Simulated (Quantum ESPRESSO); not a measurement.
# Strain and the band edges of Ca2Ge

Aim: how do the band edges of Ca2Ge move and split under small strains? The cell was relaxed beforehand at this level; its volume lies 7.2 % under that of the starting entry.

Calculated with Quantum ESPRESSO 7.5; DFT LDA, scalar-relativistic, plane waves, PseudoDojo norm-conserving pseudopotentials.

### Step 1. The starting structure

The structure is cubic, space group Fm-3m (No. 225). Conventional cell: a = 7.010 Å, b = 7.010 Å, c = 7.010 Å, α = 90.00°, β = 90.00°, γ = 90.00°. Ca has 4 Ge at 3.04 Å nearest. Nearest to Ge lie 8 Ca at 3.04 Å. Farther neighbours are not listed.

Structure file:

```cif
data_structure
_symmetry_space_group_name_H-M 'P 1'
_symmetry_Int_Tables_number 1
_cell_length_a 4.9571
_cell_length_b 4.9571
_cell_length_c 4.9571
_cell_angle_alpha 60.000
_cell_angle_beta 60.000
_cell_angle_gamma 60.000
_cell_volume 86.13
loop_
_atom_site_label
_atom_site_type_symbol
_atom_site_fract_x
_atom_site_fract_y
_atom_site_fract_z
_atom_site_occupancy
Ca1 Ca 0.75000 0.75000 0.75000 1
Ca2 Ca 0.25000 0.25000 0.25000 1
Ge3 Ge 0.00000 0.00000 0.00000 1
```

### Step 2. Ground state

The self-consistent density of the unstrained cell, on which its band runs build.

Contents of scf.in:

```
&control
   calculation = 'scf'
   prefix = 'x'
   outdir = './tmp'
   pseudo_dir = './pseudo'
   tprnfor = .true.
   tstress = .true.
/
&system
   ibrav = 0
   nat = 3
   ntyp = 2
   ecutwfc = 78.0
   occupations = 'fixed'
   nbnd = 19
/
&electrons
   conv_thr = 1.0d-12
   mixing_beta = 0.7
   electron_maxstep = 100
/
ATOMIC_SPECIES
 Ca     40.0780  Ca.upf
 Ge     72.6300  Ge.upf
CELL_PARAMETERS angstrom
     0.000000000    3.505170264    3.505170264
     3.505170264    0.000000000    3.505170264
     3.505170264    3.505170264    0.000000000
ATOMIC_POSITIONS crystal
 Ca     0.750000000   0.750000000   0.750000000
 Ca     0.250000000   0.250000000   0.250000000
 Ge     0.000000000   0.000000000   0.000000000
K_POINTS automatic
 8 8 8 0 0 0
```

Started as:

```sh
> OMP_NUM_THREADS=1 mpirun -n 4 pw.x -nk 4 -in scf.in > scf.out
```

Output:

```text
Program PWSCF v.7.5

     This program is part of the open-source Quantum ESPRESSO suite
     for quantum simulation of materials; please cite
         "P. Giannozzi et al., J. Phys.:Condens. Matter 21 395502 (2009);
         "P. Giannozzi et al., J. Phys.:Condens. Matter 29 465901 (2017);
         "P. Giannozzi et al., J. Chem. Phys. 152 154105 (2020);
     in publications or presentations arising from this work. More details at

     Message from routine setup:
[...]
Total force =     0.000000     Total SCF correction =     0.000000

     Computing stress (Cartesian axis) and pressure

          total   stress  (Ry/bohr**3)                   (kbar)     P=       -0.06
  -0.00000041  -0.00000000  -0.00000000           -0.06       -0.00       -0.00
  -0.00000000  -0.00000041  -0.00000000           -0.00       -0.06       -0.00
  -0.00000000  -0.00000000  -0.00000041           -0.00       -0.00       -0.06

     Writing all to output data dir ./tmp/x.save/ :
     XML data file, charge density, pseudopotentials, collected wavefunctions

   JOB DONE.
[key lines of the parts left out:]
!    total energy              =    -333.31127131 Ry
convergence has been achieved in  13 iterations
```

Wall time 30 s (4 MPI ranks of Arm Neoverse V2, shared host); peak memory 0.11 GiB; 2 min of CPU time.

Numbers from this step:

- free energy: -4534.9309 eV
- energy per atom: -1511.6436 eV
- volume per atom: 28.71 Å³
- pressure: -0.006000 GPa
- gap on the ground-state mesh: 0.4490 eV

At this level the gap is 0.45 eV on the k-mesh of the self-consistent run, which can miss the band edges.

### Step 3. Curvature at the band edges

Central differences along 13 directions give the curvature at each extremum. Two step lengths are used, which the caption names.

Contents of bands.in:

```
&control
  verbosity = 'high'
   calculation = 'bands'
   prefix = 'x'
   outdir = './tmp'
   pseudo_dir = './pseudo'
/
&system
  nbnd = 26
   ibrav = 0
   nat = 3
   ntyp = 2
   ecutwfc = 78.0
   occupations = 'fixed'
/
&electrons
  diago_full_acc = .true.
  diago_thr_init = 1.0d-9
   conv_thr = 1.0d-12
   mixing_beta = 0.7
   electron_maxstep = 100
/
ATOMIC_SPECIES
 Ca     40.0780  Ca.upf
 Ge     72.6300  Ge.upf
CELL_PARAMETERS angstrom
     0.000000000    3.505170264    3.505170264
     3.505170264    0.000000000    3.505170264
     3.505170264    3.505170264    0.000000000
ATOMIC_POSITIONS crystal
 Ca     0.750000000   0.750000000   0.750000000
 Ca     0.250000000   0.250000000   0.250000000
 Ge     0.000000000   0.000000000   0.000000000
K_POINTS crystal
 159
   0.000000000 -0.500000000 -0.500000000 1
   0.000000000 -0.477685393 -0.477685393 1
   0.022314607 -0.500000000 -0.477685393 1
   0.022314607 -0.477685393 -0.500000000 1
   0.015778810 -0.484221190 -0.468442380 1
  -0.015778810 -0.484221190 -0.500000000 1
   0.015778810 -0.468442380 -0.484221190 1
  -0.015778810 -0.500000000 -0.484221190 1
      [... 151 more points cut here ...]
```

Started as:

```sh
> OMP_NUM_THREADS=1 mpirun -n 4 pw.x -nk 4 -in bands.in > bands.out
```

Output:

```text
[banner, memory and clock lines left out]
Program PWSCF v.7.5

     Atomic positions and unit cell read from directory:
     ./tmp/x.save/

     Message from routine setup:
     using ibrav=0 with symmetry is DISCOURAGED, use correct ibrav instead

     G-vector sticks info

     bravais-lattice index     =            0
     lattice parameter (alat)  =       9.3675  a.u.
     unit-cell volume          =     581.2379 (a.u.)^3
     number of atoms/cell      =            3
     number of atomic types    =            2
     number of electrons       =        34.00
[...]
k =-0.6755 0.0000-0.0000 (  6766 PWs)   bands (ev):

[...]
12.0564  12.5293

          k =-0.7071 0.0316 0.0000 (  6766 PWs)   bands (ev):

[...]
12.0487  12.5451

          k =-0.7071 0.0000 0.0316 (  6766 PWs)   bands (ev):

[...]
12.0487  12.5451

     [... levels at further points cut ...]
          k =-0.6707-0.0364-0.0364 (  6770 PWs)   bands (ev):

[...]
-14.9744 -14.9743 -14.7361 -14.7356 -14.7229  -0.1478   4.4643   6.4633
     6.5445   7.0532   8.3103   9.0122  10.4496  10.4816  10.7362  10.7516
    12.0331  12.5311

     XML data file, pseudopotentials, collected wavefunctions
```

The job ended after 2.2 min (4 MPI ranks; peak memory 0.09 GiB).

Numbers from this step:

* gap: 0.449 eV
* least direct gap at the extrema: 0.449 eV

Principal masses from central differences at 0.008 and 0.03 1/Å; none where several bands meet, where no mass tensor could be fitted or where the gap at the point is too small for a parabola; 0.04 and 0.08 1/Å away from Γ, extrapolated to zero step, since the plane-wave count jumps with k. Band extrema:

| band | point | k1 | k2 | k3 | valleys in the zone | degeneracy | E - E_VBM (eV) | direct gap there (eV) | m1 (m_e) | m2 (m_e) | m3 (m_e) | DOS mass of one valley (m_e) | conductivity mass (m_e) | non-parabolicity (1/eV) |
| --- | --- | --- | --- | --- | --- | --- | --- | --- | --- | --- | --- | --- | --- | --- |
| conduction | X | 0 | -0.5 | -0.5 | 3 | 1 | 0.449 | 0.449 | 0.346 | 0.346 | 0.495 | 0.39 | 0.385 | - |
| conduction | Γ | 0 | 0 | 0 | 1 | 1 | 1.407 | 1.942 | 0.185 | 0.185 | 0.185 | 0.185 | 0.185 | - |
| valence | X | 0 | -0.5 | -0.5 | 3 | 2 | 0 | 0.449 | - | - | - | - | - | - |

The refined gap is 0.449 eV, within a few meV of the value on the ground-state mesh.

### Step 4. Ground state of the strained cell: uniform, +1 %

Uniform scaling of the cell gives the volume potentials and the stiffness against it.

The cell differs from the one that the last finished run ended in (a 4.957 → 5.007 Å, b 4.957 → 5.007 Å, c 4.957 → 5.007 Å).

scf.in, as its differences from that of step 2:

```diff
@@ -17,3 +17,3 @@
 &electrons
-   conv_thr = 1.0d-12
+   conv_thr = 1.0d-10
    mixing_beta = 0.7
@@ -25,5 +25,5 @@
 CELL_PARAMETERS angstrom
-     0.000000000    3.505170264    3.505170264
-     3.505170264    0.000000000    3.505170264
-     3.505170264    3.505170264    0.000000000
+     0.000000000    3.540221967    3.540221967
+     3.540221967    0.000000000    3.540221967
+     3.540221967    3.540221967    0.000000000
 ATOMIC_POSITIONS crystal
@@ -33,2 +33,2 @@
 K_POINTS automatic
- 8 8 8 0 0 0
+ 6 6 6 0 0 0
```

Started as:

```sh
> OMP_NUM_THREADS=1 mpirun -n 4 pw.x -nk 4 -in scf.in > scf.out
```

Output:

```text
[banner, memory and clock lines left out]
Program PWSCF v.7.5

     Message from routine setup:
     using ibrav=0 with symmetry is DISCOURAGED, use correct ibrav instead

     G-vector sticks info

     bravais-lattice index     =            0
     lattice parameter (alat)  =       9.4612  a.u.
     unit-cell volume          =     598.8500 (a.u.)^3
     number of atoms/cell      =            3
     number of atomic types    =            2
     number of electrons       =        34.00
[...]
atom    3 type  2   force =     0.00000000    0.00000000    0.00000000

     Total force =     0.000000     Total SCF correction =     0.000000

     Computing stress (Cartesian axis) and pressure

          total   stress  (Ry/bohr**3)                   (kbar)     P=      -11.60
  -0.00007885   0.00000000   0.00000000          -11.60        0.00        0.00
   0.00000000  -0.00007885   0.00000000            0.00      -11.60        0.00
   0.00000000   0.00000000  -0.00007885            0.00        0.00      -11.60

     XML data file, charge density, pseudopotentials, collected wavefunctions
[key lines of the parts left out:]
!    total energy              =    -333.31046266 Ry
convergence has been achieved in  11 iterations
```

It took 14 s on 4 MPI ranks; peak memory 0.22 GiB.

The run ends at a pressure of -1.16 GPa.

### Step 5. Strained cell: uniform, +1 %

The levels at the band extrema in this cell.

Contents of bands.in:

```
&control
  verbosity = 'high'
   calculation = 'bands'
   prefix = 'x'
   outdir = './tmp'
   pseudo_dir = './pseudo'
/
&system
  nbnd = 24
   ibrav = 0
   nat = 3
   ntyp = 2
   ecutwfc = 78.0
   occupations = 'fixed'
/
&electrons
  diago_full_acc = .true.
  diago_thr_init = 1.0d-9
   conv_thr = 1.0d-10
   mixing_beta = 0.7
   electron_maxstep = 100
/
ATOMIC_SPECIES
 Ca     40.0780  Ca.upf
 Ge     72.6300  Ge.upf
CELL_PARAMETERS angstrom
     0.000000000    3.540221967    3.540221967
     3.540221967    0.000000000    3.540221967
     3.540221967    3.540221967    0.000000000
ATOMIC_POSITIONS crystal
 Ca     0.750000000   0.750000000   0.750000000
 Ca     0.250000000   0.250000000   0.250000000
 Ge     0.000000000   0.000000000   0.000000000
K_POINTS crystal
 6
   0.000000000  0.500000000  0.500000000 1
   0.500000000  0.000000000  0.500000000 1
   0.500000000  0.500000000  0.000000000 1
   0.000000000  0.500000000  0.500000000 1
   0.500000000  0.000000000  0.500000000 1
   0.500000000  0.500000000  0.000000000 1
```

Started as:

```sh
> OMP_NUM_THREADS=1 mpirun -n 4 pw.x -nk 4 -in bands.in > bands.out
```

Output:

```text
[banner, memory and clock lines left out]
Program PWSCF v.7.5

     Atomic positions and unit cell read from directory:
     ./tmp/x.save/

     Message from routine setup:
     using ibrav=0 with symmetry is DISCOURAGED, use correct ibrav instead

     G-vector sticks info

     bravais-lattice index     =            0
     lattice parameter (alat)  =       9.4612  a.u.
     unit-cell volume          =     598.8500 (a.u.)^3
     number of atoms/cell      =            3
     number of atomic types    =            2
     number of electrons       =        34.00
[...]
6.2610   6.7505   7.9390   8.7189  10.1501  10.1501  10.3823  10.3823

          k = 0.0000 0.7071 0.0000 (  6982 PWs)   bands (ev):

[...]
k = 0.0000 0.0000 0.7071 (  6982 PWs)   bands (ev):

[...]
k = 0.7071 0.0000 0.0000 (  6982 PWs)   bands (ev):

[...]
[... levels at further points cut ...]
          k = 0.0000 0.0000 0.7071 (  6982 PWs)   bands (ev):

[...]
-15.3153 -15.3153 -15.0968 -15.0968 -15.0852  -0.3920   4.2028   6.2610
     6.2610   6.7505   7.9390   8.7189  10.1501  10.1501  10.3823  10.3823

     XML data file, pseudopotentials, collected wavefunctions
```

It took 4.4 s on 4 MPI ranks; peak memory 0.22 GiB; 17 s of CPU time.

From the highest filled level of the list; bands 1 to 17 are filled. Levels at the listed points:

| k1 | k2 | k3 | band 15 (eV) | band 16 (eV) | band 17 (eV) | band 18 (eV) | band 19 (eV) | band 20 (eV) |
| --- | --- | --- | --- | --- | --- | --- | --- | --- |
| 0 | 0.5 | 0.5 | -2.058 | 0 | 0 | 0.4895 | 1.678 | 2.458 |
| 0.5 | 0 | 0.5 | -2.058 | 0 | 0 | 0.4895 | 1.678 | 2.458 |
| 0.5 | 0.5 | 0 | -2.058 | 0 | 0 | 0.4895 | 1.678 | 2.458 |
| 0 | 0.5 | 0.5 | -2.058 | 0 | 0 | 0.4895 | 1.678 | 2.458 |
| 0.5 | 0 | 0.5 | -2.058 | 0 | 0 | 0.4895 | 1.678 | 2.458 |
| 0.5 | 0.5 | 0 | -2.058 | 0 | 0 | 0.4895 | 1.678 | 2.458 |

### Step 6. Ground state of the strained cell: uniform, -1 %

The opposite sign, so that central differences cancel the even orders.

The cell differs from the one that the last finished run ended in (a 5.007 → 4.907 Å, b 5.007 → 4.907 Å, c 5.007 → 4.907 Å).

scf.in, as its differences from that of step 4:

```diff
@@ -25,5 +25,5 @@
 CELL_PARAMETERS angstrom
-     0.000000000    3.540221967    3.540221967
-     3.540221967    0.000000000    3.540221967
-     3.540221967    3.540221967    0.000000000
+     0.000000000    3.470118561    3.470118561
+     3.470118561    0.000000000    3.470118561
+     3.470118561    3.470118561    0.000000000
 ATOMIC_POSITIONS crystal
```

Started as:

```sh
> OMP_NUM_THREADS=1 mpirun -n 4 pw.x -nk 4 -in scf.in > scf.out
```

Output:

```text
[banner, memory and clock lines left out]
Program PWSCF v.7.5

     Message from routine setup:
     using ibrav=0 with symmetry is DISCOURAGED, use correct ibrav instead

     G-vector sticks info

     bravais-lattice index     =            0
     lattice parameter (alat)  =       9.2738  a.u.
     unit-cell volume          =     563.9746 (a.u.)^3
     number of atoms/cell      =            3
     number of atomic types    =            2
     number of electrons       =        34.00
[...]
atom    3 type  2   force =     0.00000000    0.00000000    0.00000000

     Total force =     0.000000     Total SCF correction =     0.000000

     Computing stress (Cartesian axis) and pressure

          total   stress  (Ry/bohr**3)                   (kbar)     P=       13.06
   0.00008878  -0.00000000  -0.00000000           13.06       -0.00       -0.00
  -0.00000000   0.00008878  -0.00000000           -0.00       13.06       -0.00
  -0.00000000  -0.00000000   0.00008878           -0.00       -0.00       13.06

     XML data file, charge density, pseudopotentials, collected wavefunctions
[key lines of the parts left out:]
!    total energy              =    -333.31041622 Ry
convergence has been achieved in  10 iterations
```

The job ended after 13 s (4 MPI ranks; peak memory 0.22 GiB).

The run ends at a pressure of 1.31 GPa.

### Step 7. Strained cell: uniform, -1 %

bands.in, as its differences from that of step 5:

```diff
@@ -26,5 +26,5 @@
 CELL_PARAMETERS angstrom
-     0.000000000    3.540221967    3.540221967
-     3.540221967    0.000000000    3.540221967
-     3.540221967    3.540221967    0.000000000
+     0.000000000    3.470118561    3.470118561
+     3.470118561    0.000000000    3.470118561
+     3.470118561    3.470118561    0.000000000
 ATOMIC_POSITIONS crystal
```

Started as:

```sh
> OMP_NUM_THREADS=1 mpirun -n 4 pw.x -nk 4 -in bands.in > bands.out
```

Output:

```text
[banner, memory and clock lines left out]
Program PWSCF v.7.5

     Atomic positions and unit cell read from directory:
     ./tmp/x.save/

     Message from routine setup:
     using ibrav=0 with symmetry is DISCOURAGED, use correct ibrav instead

     G-vector sticks info

     bravais-lattice index     =            0
     lattice parameter (alat)  =       9.2738  a.u.
     unit-cell volume          =     563.9746 (a.u.)^3
     number of atoms/cell      =            3
     number of atomic types    =            2
     number of electrons       =        34.00
[...]
6.8532   7.2542   8.5686   9.3087  10.8391  10.8391  11.0800  11.0800

          k = 0.0000 0.7071 0.0000 (  6526 PWs)   bands (ev):

[...]
k = 0.0000 0.0000 0.7071 (  6526 PWs)   bands (ev):

[...]
k = 0.7071 0.0000 0.0000 (  6526 PWs)   bands (ev):

[...]
[... levels at further points cut ...]
          k = 0.0000 0.0000 0.7071 (  6526 PWs)   bands (ev):

[...]
-14.6260 -14.6260 -14.3582 -14.3582 -14.3442   0.1237   4.6961   6.8532
     6.8532   7.2542   8.5686   9.3087  10.8391  10.8391  11.0800  11.0800

     XML data file, pseudopotentials, collected wavefunctions
```

The job ended after 4.6 s (4 MPI ranks; peak memory 0.22 GiB; 18 s of CPU time).

From the highest filled level of the list; bands 1 to 17 are filled. Levels at the listed points:

| k1 | k2 | k3 | band 15 (eV) | band 16 (eV) | band 17 (eV) | band 18 (eV) | band 19 (eV) | band 20 (eV) |
| --- | --- | --- | --- | --- | --- | --- | --- | --- |
| 0 | 0.5 | 0.5 | -2.157 | 0 | 0 | 0.401 | 1.715 | 2.455 |
| 0.5 | 0 | 0.5 | -2.157 | 0 | 0 | 0.401 | 1.715 | 2.455 |
| 0.5 | 0.5 | 0 | -2.157 | 0 | 0 | 0.401 | 1.715 | 2.455 |
| 0 | 0.5 | 0.5 | -2.157 | 0 | 0 | 0.401 | 1.715 | 2.455 |
| 0.5 | 0 | 0.5 | -2.157 | 0 | 0 | 0.401 | 1.715 | 2.455 |
| 0.5 | 0.5 | 0 | -2.157 | 0 | 0 | 0.401 | 1.715 | 2.455 |

### Step 8. Ground state of the strained cell: along z, +1 %

A stretch along z lowers the symmetry: it can split degenerate edges and shift valleys on the z axis against those on x and y.

The cell differs from the one that the last finished run ended in (a 4.907 → 4.982 Å, b 4.907 → 4.982 Å, c 4.907 → 4.957 Å, γ 60.0 → 59.7°).

scf.in, as its differences from that of step 6:

```diff
@@ -25,5 +25,5 @@
 CELL_PARAMETERS angstrom
-     0.000000000    3.470118561    3.470118561
-     3.470118561    0.000000000    3.470118561
-     3.470118561    3.470118561    0.000000000
+     0.000000000    3.505170264    3.540221967
+     3.505170264    0.000000000    3.540221967
+     3.505170264    3.505170264    0.000000000
 ATOMIC_POSITIONS crystal
```

Started as:

```sh
> OMP_NUM_THREADS=1 mpirun -n 4 pw.x -nk 4 -in scf.in > scf.out
```

Output:

```text
[banner, memory and clock lines left out]
Program PWSCF v.7.5

     Message from routine setup:
     using ibrav=0 with symmetry is DISCOURAGED, use correct ibrav instead

     G-vector sticks info

     bravais-lattice index     =            0
     lattice parameter (alat)  =       9.4144  a.u.
     unit-cell volume          =     587.0503 (a.u.)^3
     number of atoms/cell      =            3
     number of atomic types    =            2
     number of electrons       =        34.00
[...]
atom    3 type  2   force =     0.00000000    0.00000000   -0.00000000

     Total force =     0.000000     Total SCF correction =     0.000000

     Computing stress (Cartesian axis) and pressure

          total   stress  (Ry/bohr**3)                   (kbar)     P=       -4.07
  -0.00001179   0.00000000   0.00000000           -1.73        0.00        0.00
  -0.00000000  -0.00001179  -0.00000000           -0.00       -1.73       -0.00
  -0.00000000  -0.00000000  -0.00005948           -0.00       -0.00       -8.75

     XML data file, charge density, pseudopotentials, collected wavefunctions
[key lines of the parts left out:]
!    total energy              =    -333.31099686 Ry
convergence has been achieved in  10 iterations
```

Elapsed: 26 s, on 4 MPI ranks; peak memory 0.22 GiB.

The run ends at a pressure of -0.41 GPa.

### Step 9. Strained cell: along z, +1 %

bands.in, as its differences from that of step 7:

```diff
@@ -26,5 +26,5 @@
 CELL_PARAMETERS angstrom
-     0.000000000    3.470118561    3.470118561
-     3.470118561    0.000000000    3.470118561
-     3.470118561    3.470118561    0.000000000
+     0.000000000    3.505170264    3.540221967
+     3.505170264    0.000000000    3.540221967
+     3.505170264    3.505170264    0.000000000
 ATOMIC_POSITIONS crystal
```

Started as:

```sh
> OMP_NUM_THREADS=1 mpirun -n 4 pw.x -nk 4 -in bands.in > bands.out
```

Output:

```text
[banner, memory and clock lines left out]
Program PWSCF v.7.5

     Atomic positions and unit cell read from directory:
     ./tmp/x.save/

     Message from routine setup:
     using ibrav=0 with symmetry is DISCOURAGED, use correct ibrav instead

     G-vector sticks info

     bravais-lattice index     =            0
     lattice parameter (alat)  =       9.4144  a.u.
     unit-cell volume          =     587.0503 (a.u.)^3
     number of atoms/cell      =            3
     number of atomic types    =            2
     number of electrons       =        34.00
[...]
6.4469   6.9225   8.1232   8.9236  10.3203  10.3875  10.6100  10.6560

          k = 0.0000 0.7107 0.0000 (  6858 PWs)   bands (ev):

[...]
k = 0.0000 0.0000 0.7036 (  6814 PWs)   bands (ev):

[...]
k = 0.7107 0.0000 0.0000 (  6858 PWs)   bands (ev):

[...]
[... levels at further points cut ...]
          k = 0.0000 0.0000 0.7036 (  6814 PWs)   bands (ev):

[...]
-15.0945 -15.0945 -14.8564 -14.8564 -14.8429  -0.2285   4.3336   6.4810
     6.4810   6.8987   8.1867   8.8862  10.4172  10.4172  10.5644  10.5644

     XML data file, pseudopotentials, collected wavefunctions
```

The job ended after 5 s (4 MPI ranks; peak memory 0.22 GiB; 20 s of CPU time).

From the highest filled level of the list; bands 1 to 17 are filled. Levels at the listed points:

| k1 | k2 | k3 | band 15 (eV) | band 16 (eV) | band 17 (eV) | band 18 (eV) | band 19 (eV) | band 20 (eV) |
| --- | --- | --- | --- | --- | --- | --- | --- | --- |
| 0 | 0.5 | 0.5 | -2.103 | -0.0497 | -0.034 | 0.4415 | 1.642 | 2.443 |
| 0.5 | 0 | 0.5 | -2.103 | -0.0497 | -0.034 | 0.4415 | 1.642 | 2.443 |
| 0.5 | 0.5 | 0 | -2.147 | 0 | 0 | 0.4177 | 1.706 | 2.405 |
| 0 | 0.5 | 0.5 | -2.103 | -0.0497 | -0.034 | 0.4415 | 1.642 | 2.443 |
| 0.5 | 0 | 0.5 | -2.103 | -0.0497 | -0.034 | 0.4415 | 1.642 | 2.443 |
| 0.5 | 0.5 | 0 | -2.147 | 0 | 0 | 0.4177 | 1.706 | 2.405 |

[end of part 1 of 2]

[Launcher and loader lines and one remark on files are left out of these logs.]

[Logs are printed without paths, hosts, clocks, repeated set-up lines and the standing remarks that a program may print on its own settings, such as how far it seeks lower states.]

[Hosts, paths, dates, database ids (printed as entryN), source tags and the programs' standing remarks are cut or masked in the printed files.]
